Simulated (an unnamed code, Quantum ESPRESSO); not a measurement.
## TlBr (Fm-3m): the LO frequency by hand

Wanted: the LO mode of TlBr (Fm-3m) from the TO mode and the field response.

Method: DFT LDA, scalar-relativistic, plane waves, PseudoDojo norm-conserving pseudopotentials, in Quantum ESPRESSO 8.0 development, patched.

## 1. The relaxed structure

The structure is cubic, space group Fm-3m (No. 225). Conventional cell: a = 6.418 Å, b = 6.418 Å, c = 6.418 Å, α = 90.00°, β = 90.00°, γ = 90.00°. Nearest to Tl lie 6 Br at 3.21 Å. Br has 6 Tl at 3.21 Å nearest. Farther neighbours and most contacts between anions are not listed.

This is the cell after its relaxation at this level of theory, not the database cell from which that began.

## 2. What the response run gave

A linear-response run on the relaxed cell, with the response to an electric field; only its zone-centre results are used. Cutoff 62 Ry, k mesh 6×6×6.

The program printed:

```text
[banners, grids, parts of the stress and lines that vanish by symmetry left out]
Program PHONON v.8.0dev
     Dynamical matrices for q-points given in input
     (   1q-points):
[...]
Exchange-correlation= PW
                           (   1   4   0   0   0   0   0)
[...]
kinetic-energy cut-off    =      62.0000  Ry
     charge density cut-off    =     248.0000  Ry
     convergence threshold     =      1.0E-18
[...]
Exchange-correlation= PW
                           (   1   4   0   0   0   0   0)
[...]
q = (   0.0000000   0.0000000   0.0000000 )
     49 Sym.Ops. (with q -> -q+G )
     G cutoff =  461.9683  (  29603 G-vectors)     FFT grid: ( 45, 45, 45)
     number of k points=    16
[...]
Mode symmetry, O_h (m-3m)  point group:
[...]
Dielectric constant
[...]
End of electric fields calculation
          Dielectric constant in cartesian axis
          (       6.183973487      -0.000000000      -0.000000000 )
          (      -0.000000000       6.183973487       0.000000000 )
          (      -0.000000000       0.000000000       6.183973487 )
          Effective charges (d Force / dE) in cartesian axis without acoustic sum rule applied (asr)
           atom    1  Tl    Mean Z*:        1.94544
      Ex  (        1.94544       -0.00000       -0.00000 )
      Ey  (        0.00000        1.94544        0.00000 )
      Ez  (       -0.00000       -0.00000        1.94544 )
           atom    2  Br    Mean Z*:       -1.96262
      Ex  (       -1.96262       -0.00000       -0.00000 )
      Ey  (       -0.00000       -1.96262        0.00000 )
      Ez  (       -0.00000        0.00000       -1.96262 )
          Effective charges Sum: Mean:       -0.01717
[...]
Effective charges (d Force / dE) in cartesian axis with asr applied:
           atom    1  Tl    Mean Z*:        1.95403
[...]
atom    2  Br    Mean Z*:       -1.95403
[...]
Dielectric constant from finite-differences
          (       6.183502502      -0.000000000      -0.000000000 )
          (      -0.000000000       6.183502502       0.000000000 )
          (      -0.000000000       0.000000000       6.183502502 )
[...]
(      -0.000000000       0.000000000       0.000000000 )
          (      -0.000000000       0.000000000      -0.000000000 )
          (      -0.000000000       0.000000000      -0.000000000 )
          (       0.000000000       0.000000000       0.000000000 )
          (      -0.000000000       0.000000000      -0.000000000 )
          (      -0.000000000      -0.000000000       0.000000000 )
          (      -0.000000000      -0.000000000       0.000000000 )
          (       0.000000000       0.000000000      -0.000000000 )
[...]
(      -0.000000000      -0.000000000       0.000000000 )
          (      -0.000000000       0.000000000      -0.000000000 )
          (       0.000000000       0.000000000      -0.000000000 )
          (       0.000000000       0.000000000      -0.000000000 )
          (       0.000000000       0.000000000       0.000000000 )
[...]
Representation #   1 modes #   1   2   3
[...]
End of self-consistent calculation
     Convergence has been achieved
     Representation #   2 modes #   4   5   6
[...]
End of self-consistent calculation
     Convergence has been achieved
[...]
Dielectric constant in cartesian axis
          (       6.183973487      -0.000000000      -0.000000000 )
          (      -0.000000000       6.183973487       0.000000000 )
          (      -0.000000000       0.000000000       6.183973487 )
          Effective charges (d Force / dE) in cartesian axis without acoustic sum rule applied (asr)
           atom    1  Tl    Mean Z*:        1.94544
      Ex  (        1.94544       -0.00000       -0.00000 )
      Ey  (        0.00000        1.94544        0.00000 )
      Ez  (       -0.00000       -0.00000        1.94544 )
           atom    2  Br    Mean Z*:       -1.96262
      Ex  (       -1.96262       -0.00000       -0.00000 )
      Ey  (       -0.00000       -1.96262        0.00000 )
      Ez  (       -0.00000        0.00000       -1.96262 )
          Effective charges Sum: Mean:       -0.01717
[...]
Effective charges (d Force / dE) in cartesian axis with asr applied:
           atom    1  Tl    Mean Z*:        1.95403
[...]
atom    2  Br    Mean Z*:       -1.95403
[...]
q = (    0.000000000   0.000000000   0.000000000 )
[...]
freq (    1) =      -0.018516 [THz] =      -0.617624 [cm-1]
     freq (    2) =      -0.018516 [THz] =      -0.617624 [cm-1]
     freq (    3) =      -0.018516 [THz] =      -0.617624 [cm-1]
     freq (    4) =       2.036466 [THz] =      67.929195 [cm-1]
     freq (    5) =       2.036466 [THz] =      67.929195 [cm-1]
     freq (    6) =       2.036466 [THz] =      67.929195 [cm-1]
[...]
Mode symmetry, O_h (m-3m)  point group:
     freq (   1-   3) =         -0.6  [cm-1]   --> T_1u G_15  G_4- I
     freq (   4-   6) =         67.9  [cm-1]   --> T_1u G_15  G_4- I

   JOB DONE.
```

```
                       quantity    value
             cell volume Ω (Å³)   66.080
                 mass of Tl (u)  204.380
                 mass of Br (u)   79.904
     Born charge of Tl, raw (e)    1.945
     Born charge of Br, raw (e)   -1.963
                             ε∞    6.184
ω(TO) after the sum rule (cm⁻¹)     67.9
```

## 3. The calculation

The charges must sum to zero over the cell; taking off their mean, -0.009 e, leaves Z* = 1.954 e on Tl. In the polar mode Tl moves against Br, so the reduced mass is μ = 204.38 × 79.90 / 284.28 = 57.445 u.

A longitudinal wave builds up a field that adds to the restoring force: ω(LO)² = ω(TO)² + 4π Z*² / (μ Ω ε∞), in Hartree atomic units. With μ = 104716 electron masses and Ω = 445.93 bohr³ the second term is 1.6615e-07 Ha², or 8003 cm⁻² (1 Ha = 219474.6 cm⁻¹).

So ω(LO) = √(4614 + 8003) = 112.3 cm⁻¹, and by the Lyddane-Sachs-Teller relation ε₀ = ε∞ (ω(LO)/ω(TO))² = 16.91.

## 4. Check against the program

The analysis program adds the same non-analytic term to the full matrix, here for q along (1 0 0).

The program printed:

```text
[banner, memory and clock lines left out]
Program DYNMAT v.8.0dev

     Reading Dynamical Matrix from file g.dyn
     ...Force constants read
     ...epsilon and Z* read
     ...Raman cross sections read

     Polarizability (A^3 units)
     multiply by 0.366570 for Clausius-Mossotti correction (not under assume_isolated = 'mt')
        27.259735   -0.000000   -0.000000
        -0.000000   27.259735    0.000000
        -0.000000    0.000000   27.259735

     IR activities are in (D/A)^2/amu units

# mode   [cm-1]    [THz]      IR
    1     -0.00   -0.0000    0.0000
    2     -0.00   -0.0000    0.0000
    3     -0.00   -0.0000    0.0000
    4     67.93    2.0365    1.5335
    5     67.93    2.0365    1.5335
    6    112.33    3.3676    1.5335
```

ε₀ comes from the program's run without a direction of q.

```
    quantity  by hand  program
ω(LO) (cm⁻¹)    112.3    112.3
          ε₀    16.91    16.91
```

## 5. What came out

```json
{"TO mode": "67.93 cm⁻¹", "LO mode": "112.3 cm⁻¹", "static dielectric constant": "16.91"}
```

In words: The LO mode of TlBr (Fm-3m) lies at 112 cm⁻¹, 44 cm⁻¹ above the TO mode; the formula meets the program within 0.1 cm⁻¹, as it must for a cubic crystal with one polar mode. ω(LO)² − ω(TO)² goes with Z*²/ε∞: an error of 5 % in ε∞ would move the LO mode by 1.7 cm⁻¹, and semilocal functionals tend to overestimate ε∞. The raw charges miss their sum by 0.017 e, a sign that the k mesh is short for the field response, so ε∞ may be some per cent too high. These are harmonic values at zero temperature, at the volume of this functional, for the structure held cubic; stability elsewhere in the zone is no part of this calculation.

Wall times in the study that this comes from, which may hold more runs than are used here (LDA, TlBr, 2 atoms, k-mesh 6×6×6, cutoff 62 Ry), on shared hosts:

| program | run | hardware | runs | wall time |
| --- | --- | --- | --- | --- |
| Quantum ESPRESSO's pw.x | SCF | 2 MPI ranks of AMD EPYC 9R14 (Zen 4) | 1 | 6.1 s |
| Quantum ESPRESSO's ph.x | phonons by linear response | 2 MPI ranks of AMD EPYC 9R14 (Zen 4) | 1 | 5.4 min |
| Quantum ESPRESSO's dynmat.x | zone-centre modes, IR and Raman | 1 thread of AMD EPYC 9R14 (Zen 4) | 2 | 0.63 to 0.65 s each |

Each time is that of one step. Some steps read the files of earlier runs, which need not all be listed here.

[Host names and launcher messages were left out of these logs when they were recorded.]

[Logs are printed without paths, hosts, clocks, repeated set-up lines and the standing remarks that a program may print on its own settings, such as how far it seeks lower states.]

[Hosts, paths, dates, database ids (printed as entryN), source tags and the programs' standing remarks are cut or masked in the printed files.]
